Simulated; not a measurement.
# Si_Al in AlN (P6_3mc), charge +1

One charge state (+1) of a substitutional impurity in AlN (P6_3mc), run in a cell of 72 host atoms with 1 Al taken out and 1 Si put in.

Calculated with an electronic-structure code; plane-wave PAW DFT, r2SCAN and HSE06; relaxation and single points of a defect supercell at fixed charge in a uniform background.

**1. Starting point**

The cell holds 72 atoms: 35 Al, 36 N and 1 Si. Its edges and angles: a = 9.320 Å, b = 9.320 Å, c = 9.956 Å, α = 90.0°, β = 90.0°, γ = 120.0°. It derives from AlN (space group P6_3mc). Nearest the centre at fractional (0.444, 0.556, 0.500): Si34 at 0.00 Å, N11 at 1.89 Å, N43 at 1.89 Å, N35 at 1.89 Å, N40 at 1.90 Å, Al9 at 3.07 Å, Al13 at 3.07 Å, Al41 at 3.07 Å. The cell carries charge +1.

Structure file:

```xyz
72
Lattice="9.3196 0.0000 0.0000 -4.6598 8.0710 0.0000 0.0000 0.0000 9.9565" Properties=species:S:1:pos:R:3 pbc="T T T"
Al    1.5533    0.8968    2.4852
Al    0.0000    1.7936    4.9743
N     1.5533    0.8968    4.3848
N     0.0000    1.7936    1.8957
Al    1.5533    0.8968    7.4634
Al    0.0000    1.7936    9.9525
N     1.5533    0.8968    9.3631
N     0.0000    1.7936    6.8739
Al    0.0000    3.5871    2.4852
Al   -1.5533    4.4839    4.9743
N     0.0000    3.5871    4.3848
N    -1.5533    4.4839    1.8957
Al    0.0000    3.5871    7.4634
Al   -1.5533    4.4839    9.9525
N     0.0000    3.5871    9.3631
N    -1.5533    4.4839    6.8739
Al   -1.5533    6.2774    2.4852
Al   -3.1065    7.1742    4.9743
N    -1.5533    6.2774    4.3848
N    -3.1065    7.1742    1.8957
Al   -1.5533    6.2774    7.4634
Al   -3.1065    7.1742    9.9525
N    -1.5533    6.2774    9.3631
N    -3.1065    7.1742    6.8739
Al    4.6598    0.8968    2.4852
Al    3.1065    1.7936    4.9743
N     4.6598    0.8968    4.3848
N     3.1065    1.7936    1.8957
Al    4.6598    0.8968    7.4634
Al    3.1065    1.7936    9.9525
N     4.6598    0.8968    9.3631
N     3.1065    1.7936    6.8739
Al    3.1065    3.5871    2.4852
Si    1.5533    4.4839    4.9743
N     3.1065    3.5871    4.3848
N     1.5533    4.4839    1.8957
Al    3.1065    3.5871    7.4634
Al    1.5533    4.4839    9.9525
N     3.1065    3.5871    9.3631
N     1.5533    4.4839    6.8739
Al    1.5533    6.2774    2.4852
Al    0.0000    7.1742    4.9743
N     1.5533    6.2774    4.3848
N     0.0000    7.1742    1.8957
Al    1.5533    6.2774    7.4634
Al    0.0000    7.1742    9.9525
N     1.5533    6.2774    9.3631
N     0.0000    7.1742    6.8739
Al    7.7663    0.8968    2.4852
Al    6.2130    1.7936    4.9743
N     7.7663    0.8968    4.3848
N     6.2130    1.7936    1.8957
Al    7.7663    0.8968    7.4634
Al    6.2130    1.7936    9.9525
N     7.7663    0.8968    9.3631
N     6.2130    1.7936    6.8739
Al    6.2130    3.5871    2.4852
Al    4.6598    4.4839    4.9743
N     6.2130    3.5871    4.3848
N     4.6598    4.4839    1.8957
Al    6.2130    3.5871    7.4634
Al    4.6598    4.4839    9.9525
N     6.2130    3.5871    9.3631
N     4.6598    4.4839    6.8739
Al    4.6598    6.2774    2.4852
Al    3.1065    7.1742    4.9743
N     4.6598    6.2774    4.3848
N     3.1065    7.1742    1.8957
Al    4.6598    6.2774    7.4634
Al    3.1065    7.1742    9.9525
N     4.6598    6.2774    9.3631
N     3.1065    7.1742    6.8739
```

Known beforehand: the electronic dielectric constant, (4.49, 4.49, 4.72), and the static one, (8.15, 8.15, 9.65), computed on the host (DFPT, PBEsol, on the r2SCAN cell), and a cell off the functional's own equilibrium shifts the ionic part.

The cell's shortest repeat is 9.3 Å.

**2. Geometry, r2SCAN**

Each atom starts 0.05 Å or so off its site in a random direction: a symmetric start keeps its symmetry, and would miss off-centre moves and Jahn–Teller distortions. Forces are taken at one point at (¼, ¼, ¼). The cell holds 1 electron fewer than the neutral one, with a uniform background that keeps it neutral on the whole.

Input file qp1.relax/input.yaml:

```yaml
crystal:
  lattice:
    - [3.10652185, 3.0e-08, 0.0]
    - [-1.55326095, 2.69032682, 0.0]
    - [0.0, 0.0, 4.97823886]
  atoms:
    - { symbol: Al, position: [0.666667, 0.333333, 0.499203] }
    - { symbol: Al, position: [0.333333, 0.666667, 0.999203] }
    - { symbol: "N", position: [0.666667, 0.333333, 0.880797] }
    - { symbol: "N", position: [0.333333, 0.666667, 0.380797] }
  supercell: [3, 3, 2]
  defects: [{ substitution: { at: 33, symbol: Si } }]
total_charge: 1
basis:
  ecutwfc: 500
  xc_grid: 2
hamiltonian:
  xc: r2scan
  pseudopotentials: { kind: paw, paw: { folder: soft_1 } }
kpoints:
  mp_grid: { grid: [1, 1, 1], shift: [0.25, 0.25, 0.25] }
scf:
  occupations: { method: fixed }
  max_iter: 100
output:
  forces: true
  charged_corrections:
    epsilon: [4.49, 4.49, 4.72]
    static_epsilon: [8.15, 8.15, 9.65]
    defect_position: [0.444444, 0.555556, 0.499602]
relax:
  f_tol: 0.02
  max_steps: 60
  random_displacement: { amplitude: 0.05, seed: 8631 }
checkpoint:
  write: "../qp1.relax.run"
  compress: false
  write_wavefunctions: true
  write_every: 100000
```

Started as:

```bash
dft run input.yaml --threads 8 --pin off --max-ram 18841MiB --backend cpu --events-out ev --progress --plain --runs-dir out
```

Numbers of over 12 decimals in the logs are rounded to 6 here.

What it wrote:

```text
[... repeated set-up lines and file paths are left out, and long positions are rounded to six places ...]
Engine: dft, aarch64-unknown-linux-gnu
Pseudopotentials: kind: paw
Pseudopotential: Al, paw, valence charge 3, recommended cutoff 500 eV (meta_gga), soft_1/Al.paw
Pseudopotential: N, paw, valence charge 5, recommended cutoff 500 eV (meta_gga), soft_1/N.paw
Pseudopotential: Si, paw, valence charge 4, recommended cutoff 500 eV (meta_gga), soft_1/Si.paw
Functional definition: r2SCAN
  parameter k0 = 0.174
  parameter k1 = 0.065
  parameter a1 = 4.9479
  exchange = r2scan_x(k0 = k0, k1 = k1, a1 = a1)
  correlation = r2scan_c
Crystal: 72 atoms, lattice volume = 748.907 Å³
Basis set: ecut = 500 eV, 18913 PW (Γ), exchange–correlation on 144×144×150 points (8 copies of the dense FFT grid, shifted against one another)
Bands: 216, of which v1, the nominal top of the filled ones, is band 144 counted from 1 (143 counted from 0)
Symmetry: 1 space group operations
k-points: 1
Non-local potential: Al, projectors of the file, l = 0: 2, l = 1: 2, l = 2: 1
Non-local potential: N, projectors of the file, l = 0: 2, l = 1: 2, l = 2: 1
Non-local potential: Si, projectors of the file, l = 0: 2, l = 1: 2, l = 2: 1
PAW form: soft (Blöchl's): semilocal exchange-correlation on the pseudo side does not see the compensation charge
PAW frozen core: Al, regenerated for the run's functional (the file was generated under x = pbe(κ = 0.804, μ = 0.219515), c = pbe(β = 0.066725))
PAW frozen core: N, regenerated for the run's functional (the file was generated under x = pbe(κ = 0.804, μ = 0.219515), c = pbe(β = 0.066725))
PAW frozen core: Si, regenerated for the run's functional (the file was generated under x = pbe(κ = 0.804, μ = 0.219515), c = pbe(β = 0.066725))
PAW one-centre angular grid: Al, 302 points (default); XC on 160 Gauss nodes
PAW one-centre angular grid: N, 302 points (default); XC on 160 Gauss nodes
PAW one-centre angular grid: Si, 302 points (default); XC on 160 Gauss nodes
Initial density: superposition of atomic densities (chi_scale 0.1, normalization cell, long waves kept (reshape's long-wave potential 0.03 eV rms))
Initial wavefunctions: pseudopotential atomic-orbital guess
Functional: x = r2scan, c = r2scan; τ floored in thin density (d = 2e-4 eV/Å³)
SCF iter   1: F=—  HF=-33571.409634 eV  |F-HF|=—  |Δ(HF+E_count)|=         —  Δρ=1.39e-1  dr2=1.79e2  dr2_τ=2.00e1  ethr=3.10e-3  ⟨swp⟩=6.0  Hψ=743  notcnv=0  defer=66
preconditioner: auto → Resta (q_TF=auto, 2.327 Å⁻¹)  ε∞=3.3  [insulator: Δε(μ)=6.811 eV  Ē_g=15.300 eV  n_scr=156 (ndim 8)  ℏωp=23.0 eV  f_vac=0.000  ε∞_Penn≈3.3]
SCF iter   2: F=—  HF=-33526.726720 eV  |F-HF|=—  |Δ(HF+E_count)|=    4.47e1  Δρ=4.75e-2  dr2=1.15e1  dr2_τ=4.03e0  ethr=3.10e-3  ⟨swp⟩=4.0  Hψ=486  notcnv=0  defer=67
SCF iter   3: F=—  HF=-33530.658259 eV  |F-HF|=—  |Δ(HF+E_count)|=    3.93e0  Δρ=2.45e-2  dr2=2.93e0  dr2_τ=1.54e-1  ethr=3.10e-3  ⟨swp⟩=3.0  Hψ=318  notcnv=0  defer=68
SCF iter   4: F=—  HF=-33530.961469 eV  |F-HF|=—  |Δ(HF+E_count)|=   3.03e-1  Δρ=2.58e-3  dr2=4.12e-2  dr2_τ=5.08e-3  ethr=1.02e-3  ⟨swp⟩=3.0  Hψ=296  notcnv=0  defer=69
SCF iter   5: F=—  HF=-33530.958548 eV  |F-HF|=—  |Δ(HF+E_count)|=   2.92e-3  Δρ=9.53e-4  dr2=6.30e-3  dr2_τ=1.10e-3  ethr=1.43e-5  ⟨swp⟩=3.0  Hψ=338  notcnv=0  defer=70
SCF iter   6: F=—  HF=-33530.957173 eV  |F-HF|=—  |Δ(HF+E_count)|=   1.37e-3  Δρ=2.23e-4  dr2=4.18e-4  dr2_τ=2.72e-5  ethr=2.19e-6  ⟨swp⟩=2.0  Hψ=293  notcnv=0  defer=70
SCF iter   7: F=—  HF=-33530.957240 eV  |F-HF|=—  |Δ(HF+E_count)|=   6.63e-5  Δρ=4.34e-5  dr2=1.05e-5  dr2_τ=1.27e-6  ethr=1.45e-7  ⟨swp⟩=2.0  Hψ=292  notcnv=0  defer=70
SCF iter   8: F=-33530.957240 eV  HF=-33530.957243 eV  |F-HF|=3.12e-6  |Δ(HF+E_count)|=   2.86e-6  Δρ=2.44e-5  dr2=4.15e-6  dr2_τ=6.67e-7  ethr=3.47e-9  ⟨swp⟩=4.0  Hψ=541  notcnv=0
SCF 1 converged in 8 iterations: F = -33530.957240 eV  dr2 = 4.15e-6
  greatest PAW one-centre occupation: 0.803 electrons in one spin orbital (limit 2), on the N atom at site 55 (counted from 0), in its partial waves of l = 0
relax step   1: F+E_penalty+E_count = -33530.95723951 eV  Δ(F+E_penalty+E_count) = +0.000e0 eV  max|allowed force component| = 3.202e0 eV/Å  Δτ_max = 0.0000 Å  (8 SCF iters, dr2 threshold 1.00e-5 eV, accepted)
[... the SCF cycles and remarks between the steps are left out from here to the last step ...]
relax step   2: F+E_penalty+E_count = -33532.94647708 eV  Δ(F+E_penalty+E_count) = -1.989e0 eV  max|allowed force component| = 1.826e0 eV/Å  Δτ_max = 0.0741 Å  (6 SCF iters, dr2 threshold 1.00e-4 eV, accepted)
relax step   3: F+E_penalty+E_count = -33533.76744087 eV  Δ(F+E_penalty+E_count) = -8.210e-1 eV  max|allowed force component| = 2.706e-1 eV/Å  Δτ_max = 0.0885 Å  (6 SCF iters, dr2 threshold 1.00e-4 eV, accepted)
relax step   4: F+E_penalty+E_count = -33533.77594658 eV  Δ(F+E_penalty+E_count) = -8.506e-3 eV  max|allowed force component| = 3.411e-2 eV/Å  Δτ_max = 0.0128 Å  (5 SCF iters, dr2 threshold 4.58e-6 eV, accepted)
SCF iter   1: F=—  HF=-33533.777455 eV  |F-HF|=—  |Δ(HF+E_count)|=         —  Δρ=2.67e-4  dr2=6.54e-4  dr2_τ=2.51e-3  ethr=3.44e-6  ⟨swp⟩=4.0  Hψ=420  notcnv=0  defer=70
SCF iter   2: F=—  HF=-33533.777280 eV  |F-HF|=—  |Δ(HF+E_count)|=   1.75e-4  Δρ=1.57e-4  dr2=2.03e-4  dr2_τ=3.20e-6  ethr=2.27e-7  ⟨swp⟩=2.0  Hψ=366  notcnv=0  defer=69
SCF iter   3: F=—  HF=-33533.777222 eV  |F-HF|=—  |Δ(HF+E_count)|=   5.85e-5  Δρ=3.62e-5  dr2=6.96e-6  dr2_τ=1.69e-6  ethr=7.06e-8  ⟨swp⟩=2.0  Hψ=288  notcnv=0  defer=66
SCF iter   4: F=—  HF=-33533.776712 eV  |F-HF|=—  |Δ(HF+E_count)|=   5.10e-4  Δρ=1.33e-5  dr2=7.87e-7  dr2_τ=8.56e-8  ethr=2.42e-9  ⟨swp⟩=2.0  Hψ=294  notcnv=0  defer=66
SCF iter   5: F=-33533.776712 eV  HF=-33533.776712 eV  |F-HF|=1.97e-8  |Δ(HF+E_count)|=   4.63e-7  Δρ=3.45e-6  dr2=8.79e-8  dr2_τ=1.07e-8  ethr=3.47e-11  ⟨swp⟩=4.0  Hψ=616  notcnv=0
SCF 5 converged in 5 iterations: F = -33533.776712 eV  dr2 = 8.79e-8
relax step   5: F+E_penalty+E_count = -33533.77671200 eV  Δ(F+E_penalty+E_count) = -7.654e-4 eV  max|allowed force component| = 6.678e-3 eV/Å  Δτ_max = 0.0033 Å  (5 SCF iters, accepted)
NSCF: frozen V_eff on 1 k-points
the band table was solved once a step of the walk had ended and its energy, with any forces and stress, was formed, with the checks that follow a solve (1218 applications of the Hamiltonian). They found nothing against the state; [...]
iter 1 solved again at ethr=3.05e-11 eV; its pass at ethr=3.10e-3 eV (dr2=8.78e-8 eV) is discarded
SCF iter   1: F=—  HF=-33533.776712 eV  |F-HF|=—  |Δ(HF+E_count)|=         —  Δρ=3.45e-6  dr2=8.79e-8  dr2_τ=1.07e-8  ethr=3.05e-11  ⟨swp⟩=1.0  Hψ=602  notcnv=0
SCF iter   2: F=-33533.776712 eV  HF=-33533.776712 eV  |F-HF|=6.36e-9  |Δ(HF+E_count)|=   4.91e-9  Δρ=1.74e-6  dr2=2.16e-8  dr2_τ=1.36e-9  ethr=3.05e-11  ⟨swp⟩=3.0  Hψ=507  notcnv=0
SCF 6 converged in 2 iterations: F = -33533.776712 eV  dr2 = 2.16e-8
NSCF: frozen V_eff on 1 k-points
the band table was solved once a step of the walk had ended and its energy, with any forces and stress, was formed, with the checks that follow a solve (793 applications of the Hamiltonian). They found nothing against the state; [...]
SCF converged after 2 iterations
Free energy (F): -33533.776712 eV
Harris-Foulkes:  -33533.776712 eV  (|F-HF|=6.36e-9)
Internal energy: -33533.776712 eV  (E = F + TS)
E sigma→0 (E₀):  -33533.776712 eV
Fermi energy:    6.710801 eV
--- Per-component energies (eV) ---
  E_band       = 405.457442
  E_kinetic    = 5679.068469
  E_local      = -7611.856976  (includes V_loc(G=0)·N_el)
  E_nonlocal   = 1576.796459
  E_hartree    = 2832.928380
  E_xc         = -3474.034959
  E_vxc        = -4249.607297  (∫ρ·V_xc dr)
  E_paw        = -21820.228290  (= ΣΔE_a)
  E_vpaw       = -881.454924  (= ΣTr[D̂ρ^β])
  E_aug_tail   = 0.000442  (compensation charges beyond the density's cutoff)
  E_vtau       = 226.654314  (kinetic-family band-sum trace: ∫τ·v_τ [+ j·A + Jᵃ·Aᵃ] dr)
  E_ewald      = -10713.205688
  E_core_change = -3.244549  (= ΣΔE_core)
  E_smearing   = -0.000000  (= −TS)
  E_closure    = -0.000000  (closes the sum)
  E_deformation_potential = 17.244531  (in the stress; not in F)
  Σ components = -33533.776712   (vs F -33533.776712, Δ=0.00e0)
--- Forces (eV/Å), atoms counted from 1 ---
  atom   1  Al     0.00037289     0.00158779    -0.00015117
  atom   2  Al    -0.00243094     0.00263497    -0.00116419
  [... 6 atoms left out ...]
  atom   9  Al     0.00190324    -0.00036234     0.00177217
  [... 1 atom left out ...]
  atom  11  N     -0.00032416    -0.00385431    -0.00501494
  [... 1 atom left out ...]
  atom  13  Al     0.00071328    -0.00265153    -0.00355498
  [... 19 atoms left out ...]
  atom  33  Al     0.00013185     0.00133144     0.00073336
  atom  34  Si     0.00115139     0.00048396     0.00474107
  atom  35  N      0.00150555    -0.00160498    -0.00585653
  [... 4 atoms left out ...]
  atom  40  N     -0.00306019     0.00299657    -0.00143244
  atom  41  Al     0.00059111     0.00056973     0.00062655
  [... 1 atom left out ...]
  atom  43  N     -0.00068107     0.00065716    -0.00417245
  [... 1 atom left out ...]
  atom  45  Al    -0.00021263    -0.00071805    -0.00171963
  [... 27 atoms left out ...]
  max |Σ_I F_I| component: 2.96e-2 eV/Å
--- Charged-cell corrections in eV (Makov–Payne, q = +1.000 e, ε = [8.150, 8.150, 9.650]) ---
  F (periodic)     = -33533.776712  (uncorrected; the corrections below are reported, never added to it)
  E_corr1          = +0.262777  (monopole, q²α_M/2ε̄L, of the cell on which ε is isotropic)
  F Makov-Payne    = -33533.513935  (F + E_corr1; no measured alignment; for a localised charge, not one spread in a band: unchecked)
  no potential alignment in this run, which stands beside a crystal: run the host's input off dft write-host-input, and read the two finished runs by dft place-levels (neither reads a slab, a wire or a sheet, whose cell leaves a vacuum)
--- Band table (eV) ---
  k-point 0: bands = ["-9.3081", "-8.5767", "-8.3737", "-8.3269", [... 208 left out ...] "17.7576", "17.7631", "17.8223", "17.8412"]
--- Relaxed structure (5 steps of the walk, 5 accepted, 0 SCFs on fresh bases) ---
  F+E_penalty+E_count = -33533.77671200 eV   max|allowed force component| = 6.678e-3 eV/Å
  atoms:
    - { symbol: Al, position: [0.222456, 0.110984, 0.249278] }
    - { symbol: Al, position: [0.111846, 0.220668, 0.500504] }
    [... 6 atoms left out ...]
    - { symbol: Al, position: [0.224209, 0.445376, 0.247986] }
    [... 1 atom left out ...]
    - { symbol: N, position: [0.235536, 0.451432, 0.443543] }
    [... 1 atom left out ...]
    - { symbol: Al, position: [0.220434, 0.443467, 0.748867] }
    [... 19 atoms left out ...]
    - { symbol: Al, position: [0.555130, 0.445399, 0.248015] }
    - { symbol: Si, position: [0.444791, 0.555732, 0.500687] }
    - { symbol: N, position: [0.549279, 0.451265, 0.443567] }
    [... 4 atoms left out ...]
    - { symbol: N, position: [0.444984, 0.555528, 0.679518] }
    - { symbol: Al, position: [0.555142, 0.776301, 0.247989] }
    [... 1 atom left out ...]
    - { symbol: N, position: [0.549113, 0.764994, 0.443545] }
    [... 1 atom left out ...]
    - { symbol: Al, position: [0.557066, 0.780093, 0.748865] }
    [... 27 atoms left out ...]
```

It took 31 s on 8 threads of Arm Neoverse V2, shared host; peak memory 1.7 GiB.

Relaxation path:

| step | energy less that of the first step (eV) | largest force component (eV/Å) |
| --- | --- | --- |
| 1 | 0.0000 | 3.2025 |
| 2 | -1.9892 | 1.8257 |
| 3 | -2.8102 | 0.2706 |
| 4 | -2.8187 | 0.0341 |
| 5 | -2.8195 | 0.0067 |

The atoms that moved most (Å, from the sites as typed, ahead of the random displacement, the mean shift of all atoms taken out):

| atom | dx | dy | dz | length |
| --- | --- | --- | --- | --- |
| N35 | -0.093 | 0.054 | 0.031 | 0.112 |
| N43 | -0.003 | -0.105 | 0.031 | 0.109 |
| N11 | 0.089 | 0.055 | 0.031 | 0.109 |
| N40 | 0.003 | -0.002 | -0.109 | 0.109 |
| N39 | -0.010 | 0.006 | -0.018 | 0.021 |
| Al41 | 0.000 | -0.013 | -0.016 | 0.021 |
| Al9 | 0.012 | 0.006 | -0.016 | 0.021 |
| Al33 | -0.011 | 0.006 | -0.016 | 0.020 |

The largest force component ends at 0.0067 eV/Å, within the tolerance of 0.02 eV/Å. The energy fell by 2.82 eV, counted from the randomly displaced start.

Neighbours of Si34 at the end:

| atom | distance (Å) |
| --- | --- |
| N35 | 1.780 |
| N40 | 1.781 |
| N11 | 1.782 |
| N43 | 1.782 |
| Al13 | 3.063 |
| Al45 | 3.063 |
| Al37 | 3.064 |
| Al41 | 3.082 |
| Al9 | 3.082 |
| Al33 | 3.082 |
| N36 | 3.102 |
| Al10 | 3.112 |
| Al26 | 3.112 |
| Al42 | 3.112 |
| Al58 | 3.113 |
| Al66 | 3.113 |

(Part 1 of 2 ends here.)

[Logs are printed without paths, hosts, clocks, repeated set-up lines and the standing remarks that a program may print on its own settings, such as how far it seeks lower states.]

[Hosts, paths, dates, database ids (printed as entryN), source tags and the programs' standing remarks are cut or masked in the printed files.]

[A defect's name tells the site on which it was built; relaxed atoms can leave that site.]

[For some hosts the program warned that the k-mesh of the response run may be too coarse for force constants and the static dielectric constant; such warnings are not shown here.]
